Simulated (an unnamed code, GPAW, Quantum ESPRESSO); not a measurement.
# Angle-resolved view of the (001) face of CrPdO2 (12-atom slab), part 6 of 6

Aim: the bands that angle-resolved photoemission would see on the (001) face of CrPdO2 (12-atom slab), and the vacuum level.

What experiments report for this system:
- Band energy, CrO2-terminated surface, gap edges at plus and minus this energy from the Fermi level: 0.25 eV (scanning tunnelling spectroscopy; flux-grown single crystal cleaved in situ, short-range sqrt7 x sqrt7 order; 4.2 K; Gap edges in tunnelling spectrum of a self-doped polar surface with local √7×√7 order; not the bulk Mott gap). “Avoided metallicity in a hole-doped Mott insulator on a triangular lattice”, 2024, pmc:11405841.
- Core-level shift, Cr 3p, Pd-terminated minus CrO2-terminated surface (higher binding energy on Pd termination): 250 meV (spatially resolved photoemission, 150 eV; single crystal cleaved in situ; 40 K; Difference between surface patches of differing termination; spot about 4 µm, may average over some inhomogeneity). “Avoided metallicity in a hole-doped Mott insulator on a triangular lattice”, 2023, arxiv:2311.17139.
- Band energy, binding energy below Fermi level of hole band b4 centered at M (surface state): 0.2 eV (ARPES, 55 eV photons; flux-grown single crystal cleaved in situ; 10 K; Approximate position of surface-related hole bands, which vanish on temperature cycling; not a bulk band). “Electronic Structure of the Metallic Antiferromagnet PdCrO2 Measured by Angle-Resolved Photoemission Spectroscopy”, 2013, arxiv:1309.1374.

unnamed code, Quantum ESPRESSO 7.5 and GPAW 26.7.0; DFT, PBEsol+U, plane-wave PAW, default files, scalar-relativistic.

So far. Step 2 (The crystal that the slab is cut from): This run is spin-polarised, with a net moment of 2.87 μB a cell. Step 4 (Bands by layer): The largest force component on a free atom is 0.021 eV/Å, so the atoms are at rest for these settings too. At the Fermi level the DOS is 3.40 states/eV a cell, and on the broadened curves Pd 4d holds 40 % of the total there.

### Step 9. GPAW: core holes

Level of this step: DFT, PBEsol+U, PAW datasets of GPAW, plane waves, scalar-relativistic (GPAW).

System of this step: CrPdO2. The cell holds 48 atoms: 12 Pd, 24 O and 12 Cr. Cell: a = 5.888 Å, b = 5.888 Å, c = 32.048 Å, α = 90.0°, β = 90.0°, γ = 120.0°. It derives from CrPdO2. How the cell was made: stoichiometric; faces unlike. Regions: L1, 4 atoms (4 Pd); L2, 4 atoms (4 O); L3, 4 atoms (4 Cr); in, 8 atoms (4 O and 4 Cr); rest, 28 atoms (16 O, 8 Pd and 4 Cr). Vacuum lies along c.

Core holes in GPAW use datasets generated with one core electron removed, a separate route to the same levels.

run.py reads:

```python
import json
import numpy as np
from ase import Atoms
from ase.parallel import paropen
from gpaw import GPAW, PW, FermiDirac, Mixer, MixerDif, setup_paths

setup_paths.insert(0, '.')
atoms = Atoms(['Pd', 'Pd', 'Pd', 'Pd', 'O', 'O', 'O', 'O', 'Cr', 'Cr', 'Cr', 'Cr', 'O', 'O', 'O', 'O', 'Pd', 'Pd', 'Pd', 'Pd', 'O', 'O', 'O', 'O', 'Cr', 'Cr', 'Cr', 'Cr', 'O', 'O', 'O', 'O', 'Pd', 'Pd', 'Pd', 'Pd', 'O', 'O', 'O', 'O', 'Cr', 'Cr', 'Cr', 'Cr', 'O', 'O', 'O', 'O'],
              cell=[[5.888225, 0.0, 0.0], [-2.944113, 5.099353, 0.0], [0.0, 0.0, 32.047848]],
              scaled_positions=[[-0.0, -0.0, 0.749544], [-0.0, 0.5, 0.749544], [0.5, -0.0, 0.749544], [0.5, 0.5, 0.749544], [-0.0, -0.0, 0.685912], [-0.0, 0.5, 0.685912], [0.5, -0.0, 0.685912], [0.5, 0.5, 0.685912], [0.166667, 0.333333, 0.655233], [0.166667, 0.833333, 0.655233], [0.666667, 0.333333, 0.655233], [0.666667, 0.833333, 0.655233], [0.333333, 0.166667, 0.623784], [0.333333, 0.666667, 0.623784], [0.833333, 0.166667, 0.623784], [0.833333, 0.666667, 0.623784], [0.333333, 0.166667, 0.561843], [0.333333, 0.666667, 0.561843], [0.833333, 0.166667, 0.561843], [0.833333, 0.666667, 0.561843], [0.333333, 0.166667, 0.499921], [0.333333, 0.666667, 0.499921], [0.833333, 0.166667, 0.499921], [0.833333, 0.666667, 0.499921], [0.0, -0.0, 0.468637], [0.0, 0.5, 0.468637], [0.5, -0.0, 0.468637], [0.5, 0.5, 0.468637], [0.166667, 0.333333, 0.437452], [0.166667, 0.833333, 0.437452], [0.666667, 0.333333, 0.437452], [0.666667, 0.833333, 0.437452], [0.166667, 0.333333, 0.374723], [0.166667, 0.833333, 0.374723], [0.666667, 0.333333, 0.374723], [0.666667, 0.833333, 0.374723], [0.166667, 0.333333, 0.311993], [0.166667, 0.833333, 0.311993], [0.666667, 0.333333, 0.311993], [0.666667, 0.833333, 0.311993], [0.333333, 0.166667, 0.28081], [0.333333, 0.666667, 0.28081], [0.833333, 0.166667, 0.28081], [0.833333, 0.666667, 0.28081], [0.0, 0.0, 0.249627], [0.0, 0.5, 0.249627], [0.5, 0.0, 0.249627], [0.5, 0.5, 0.249627]],
              pbc=(True, True, False),
              magmoms=[0.0, 0.0, 0.0, 0.0, 0.0, 0.0, 0.0, 0.0, 3.0, 3.0, 3.0, 3.0, 0.0, 0.0, 0.0, 0.0, 0.0, 0.0, 0.0, 0.0, 0.0, 0.0, 0.0, 0.0, 3.0, 3.0, 3.0, 3.0, 0.0, 0.0, 0.0, 0.0, 0.0, 0.0, 0.0, 0.0, 0.0, 0.0, 0.0, 0.0, 3.0, 3.0, 3.0, 3.0, 0.0, 0.0, 0.0, 0.0])
params = dict(mode=PW(500),
              xc='PBEsol',
              kpts={'size': (6, 6, 1), 'gamma': True},
              occupations=FermiDirac(0.05),
              nbands=-11,
              maxiter=200,
              txt='gs.txt',
              mixer=MixerDif(0.05, 8, 80),
              poissonsolver={'dipolelayer': 'xy'},
              setups={'Cr': ':d,3.7'})
atoms.calc = calc = GPAW(**params)
atoms.get_potential_energy()
ef = calc.get_fermi_level()
nk, ns = len(calc.get_ibz_k_points()), calc.get_number_of_spins()
out = dict(free=atoms.get_potential_energy(force_consistent=True), ef=ef, nel=calc.get_number_of_electrons(), cell=atoms.cell[:], frac=atoms.get_scaled_positions(wrap=False),
           eig=[[calc.get_eigenvalues(k, s) for k in range(nk)] for s in range(ns)], forces=atoms.get_forces(apply_constraint=False), moments=atoms.get_magnetic_moments())
out['v'] = calc.get_electrostatic_potential().mean(axis=(0, 1))
out['site_potential'] = calc.get_atomic_electrostatic_potentials()
e0 = out['free'] + calc.get_reference_energy()
out['levels'] = {}
for i in [0, 4, 8, 20, 24]:
    hole = atoms.copy()
    hole.calc = GPAW(**{**params, 'charge': -1, 'txt': f'hole{i}.txt', 'setups': {**params.get('setups', {}), i: 'hole' + params.get('setups', {}).get(atoms[i].symbol, '')}})
    out['levels'][i] = hole.get_potential_energy(force_consistent=True) + hole.calc.get_reference_energy() - e0
    with paropen('out.json', 'w') as f:
        json.dump(out, f, default=lambda a: a.tolist())
```

Command:

```sh
$ gpaw-setup -f PBEsol Pd > setup.log
$ gpaw-setup -f PBEsol O > setup.log
$ gpaw-setup -f PBEsol Cr > setup.log
$ gpaw-setup -f PBEsol --core-hole=3d,1.0 --name=hole Pd > setup.log
$ gpaw-setup -f PBEsol --core-hole=1s,1.0 --name=hole O > setup.log
$ gpaw-setup -f PBEsol --core-hole=2p,1.0 --name=hole Cr > setup.log
$ OMP_NUM_THREADS=1 mpirun -n 4 gpaw python run.py > run.log
```

Numbers of over 12 decimals in the logs are rounded to 6 here.

Log:

```text
__  _  _
 | _ |_)|_||  |
 |__||  | ||/\| - 26.7.0

units:  Angstrom and eV
cores:  4
OpenMP: True

Versions:

Paths:

Git-hashes:

OMP_NUM_THREADS: 1

Environment variables:
  GPAW_CPUPY:          False
  GPAW_DEBUG:          False
  GPAW_MPI_BACKEND:    cgpaw
  GPAW_MPI_OPTIONS:    None
  GPAW_NO_C_EXTENSION: False
  GPAW_NO_GPU_MPI:     False
  GPAW_TRACE:          False
  GPAW_USE_GPUS:       False

Input parameters:
  mode=PW(ecut=500.0),
  kpts=MonkhorstPack(size=(6, 6, 1), gamma=True),
  maxiter=200,
  mixer=Pulay(name='pulay', nmaxold=8, beta=0.05, weight=80, sigma=0.015, g_ss=None),
  nbands=-11,
  occupations=Occupations(name='fermi-dirac', width=0.05, fixmagmom=False),
  poissonsolver=PoissonSolver(dipolelayer='xy'),
  setups={'Cr': ':d,3.7'},
  xc=XC(name='PBEsol')

Diagonalizing LCAO Hamiltonian
Converting LCAO to pw mode

         Pd     Pd
           Pd     Pd
         OCr    OCr

           OCr    OCr

               O      O
             Pd     Pd
               Pd     Pd
             O      O

         Cr    OCr    O

           Cr     Cr
          Pd     Pd
            Pd     Pd
          O      O

            OCr    OCr

         O     Cr     Cr
           O      O

Atoms  # Å, Bohr magnetons
|    | symbol |         x |        y |         z |    initial magnetic moments |
|----|--------|-----------|----------|-----------|-----------------------------|
|  0 |     Pd |  0.000000 | 0.000000 | 24.021272 | ( 0.0000,  0.0000,  0.0000) |
|  1 |     Pd | -1.472057 | 2.549676 | 24.021272 | ( 0.0000,  0.0000,  0.0000) |
|  2 |     Pd |  2.944113 | 0.000000 | 24.021272 | ( 0.0000,  0.0000,  0.0000) |
[...]
|  4 |      O |  0.000000 | 0.000000 | 21.982004 | ( 0.0000,  0.0000,  0.0000) |
|  5 |      O | -1.472057 | 2.549676 | 21.982004 | ( 0.0000,  0.0000,  0.0000) |
|  6 |      O |  2.944113 | 0.000000 | 21.982004 | ( 0.0000,  0.0000,  0.0000) |
[...]
|  8 |     Cr |  0.000003 | 1.699783 | 20.998808 | ( 0.0000,  0.0000,  3.0000) |
|  9 |     Cr | -1.472054 | 4.249459 | 20.998808 | ( 0.0000,  0.0000,  3.0000) |
| 10 |     Cr |  2.944115 | 1.699783 | 20.998808 | ( 0.0000,  0.0000,  3.0000) |
[...]
| 34 |     Pd |  2.944115 | 1.699783 | 12.009066 | ( 0.0000,  0.0000,  0.0000) |
| 35 |     Pd |  1.472059 | 4.249459 | 12.009066 | ( 0.0000,  0.0000,  0.0000) |
[...]
| 42 |     Cr |  4.416166 | 0.849894 |  8.999356 | ( 0.0000,  0.0000,  3.0000) |
| 43 |     Cr |  2.944109 | 3.399570 |  8.999356 | ( 0.0000,  0.0000,  3.0000) |
[...]
| 46 |      O |  2.944113 | 0.000000 |  8.000008 | ( 0.0000,  0.0000,  0.0000) |
| 47 |      O |  1.472056 | 2.549676 |  8.000008 | ( 0.0000,  0.0000,  0.0000) |

Unit cell  # Å
| periodic |         x |        y |         z |   lengths |     angles |
|----------|-----------|----------|-----------|-----------|------------|
[...]
species:
  Pd:
    name:    Palladium
    Z:       46.0
    valence: 16
    core:    30
    charge:  0.0  # [|e|]
    compensation charges:
      type: gauss
      rc: 0.38  # [Å]
      lmax: 2
    cutoffs:
      filter: 2.38  # [Å]
      core: 2.28  # [Å]
    projectors
    | kind |    occ | energy [eV] | rcut [Å] |
    |------|--------|-------------|----------|
    |   5s |  0.000 |      -3.290 |    1.228 |
    |   4p |  6.000 |     -51.151 |    1.360 |
    |   5p |  0.000 |      -0.235 |    1.360 |
    |   4d | 10.000 |      -4.049 |    1.228 |
    |    s |        |      23.922 |    1.228 |
    |    d |        |      23.162 |    1.228 |

    Using partial waves for Pd as LCAO basis

  O:
    name:    Oxygen
    Z:       8.0
    valence: 6
    core:    2
    charge:  0.0  # [|e|]
    compensation charges:
      type: gauss
      rc: 0.21  # [Å]
      lmax: 2
    cutoffs:
      filter: 1.17  # [Å]
      core: 0.83  # [Å]
    projectors
    | kind |    occ | energy [eV] | rcut [Å] |
    |------|--------|-------------|----------|
    |   2s |  2.000 |     -23.808 |    0.688 |
    |   2p |  4.000 |      -8.972 |    0.598 |
    |    s |        |       3.404 |    0.688 |
    |    p |        |      18.239 |    0.598 |
    |    d |        |       0.000 |    0.619 |

    Using partial waves for O as LCAO basis

  Cr:
    name:    Chromium
    Z:       24.0
    valence: 6
    core:    18
    charge:  0.0  # [|e|]
    Hubbard: {U: 3.7,  # eV
              l: 2,
              scale: True}
    compensation charges:
      type: gauss
      rc: 0.35  # [Å]
      lmax: 2
    cutoffs:
      filter: 2.14  # [Å]
      core: 3.04  # [Å]
    projectors
    | kind |    occ | energy [eV] | rcut [Å] |
    |------|--------|-------------|----------|
    |   4s |  1.000 |      -4.015 |    1.164 |
    |   4p |  0.000 |      -0.955 |    1.217 |
    |   3d |  5.000 |      -2.928 |    1.111 |
    |    s |        |      23.196 |    1.164 |
    |    p |        |      26.257 |    1.217 |
    |    d |        |      24.283 |    1.111 |

    Using partial waves for Cr as LCAO basis

Reference energy: -2037379.898035  # eV

eigensolver:
  PPCG
  Converge bands: occupied
  niter=2

density mixing:
  Pulay-Mixer
  Linear mixing parameters: 0.05
  Old densities: 8
  Fourier metric: weight=80, sigma=0.015

occupation numbers:
  Fermi-Dirac:
    width: 0.0500  # eV

<gpaw.new.pw.poisson.DipoleLayerPWPoissonSolver object at 0x40af1c327e90>
xc functional:
  name: PBEsol with 2 nearest neighbor stencil

convergence criteria:
- Maximum [total energy] change in last 3 cyles: 0.0005 eV / valence electron
- Maximum integral of absolute [dens]ity change: 0.0001 electrons / valence electron
- Maximum integral of absolute [eigenst]ate change: 4e-08 eV^2 / valence electron
maximum number of iterations: 200

SCF iterations
|iter     |      energy | eigst |  dens |  magmom |
|---------|-------------|-------|-------|---------|
|iter:   1| -546.869324 | +0.66 |       | +35.7977|
|iter:   2|-3991.253081 | +2.98 | -0.41 | +35.1896|
|iter:   3|-1388.025676 | +3.24 | -0.29 | +34.6266|
|iter:   4| -481.859476 | +2.42 | -0.45 | +34.5838|
|iter:   5| -905.914510 | +2.25 | -0.46 | +33.6884|
|iter:   6| -588.282252 | +1.58 | -0.42 | +33.3780|
|iter:   7| -366.804470 | +1.18 | -0.51 | +32.8974|
|iter:   8| -369.508770 | +0.59 | -0.72 | +32.9697|
|iter:   9| -410.799290 | +0.08 | -0.73 | +33.2776|
```

The run was cut off at its time limit.

### Step 10. Outcome

| Property | Result |
| --- | --- |
| work function | 4.71 eV (other face 8.06 eV) |
| Pd 4d centre of the filled part above −10 eV, from the plotted curve, layer 1 | -1.94 eV |
| Cr 3d centre of the filled part above −10 eV, from the plotted curve, layer 3 | -3.83 eV |

What this shows: The Fermi level of the (001) face of CrPdO2 (12-atom slab) lies 4.71 eV (other face 8.06 eV) below the vacuum. Only the strongest levels a point were stored, too few to count surface states. At 21.2 eV the valence spectrum has its highest listed peaks within 10.8 eV at 1.3 eV (Pd 4d) and 4.5 eV (O 2p). At 1486.7 eV the valence spectrum has its highest listed peak within 13 eV at 1.2 eV (Pd 4d). The shell named is the one with most of the intensity, cross sections included, not always the one with most states there. In the main run, from 1486.7 eV towards hard X-rays the O 2s share grows by 25 points, as its cross section falls more slowly with photon energy than those of the shells it gains on. No difference from the measured values is worked out, since they weren't matched one to one with these outputs. The state is magnetic, reached from one typed start. Spin–orbit coupling is left out, which matters for the heavy atoms here. The program warns of density or levels in the vacuum in some of these runs, so vacuum levels and energy differences can be a little off.

[Logs are printed without paths, hosts, clocks, repeated set-up lines and the standing remarks that a program may print on its own settings, such as how far it seeks lower states.]

[Hosts, paths, dates, database ids (printed as entryN), source tags and the programs' standing remarks are cut or masked in the printed files.]

[Maps of the electrostatic potential energy from the unnamed code leave out the sawtooth potential of an applied field or a dipole correction, so their vacuum need not be flat; work functions include it.]
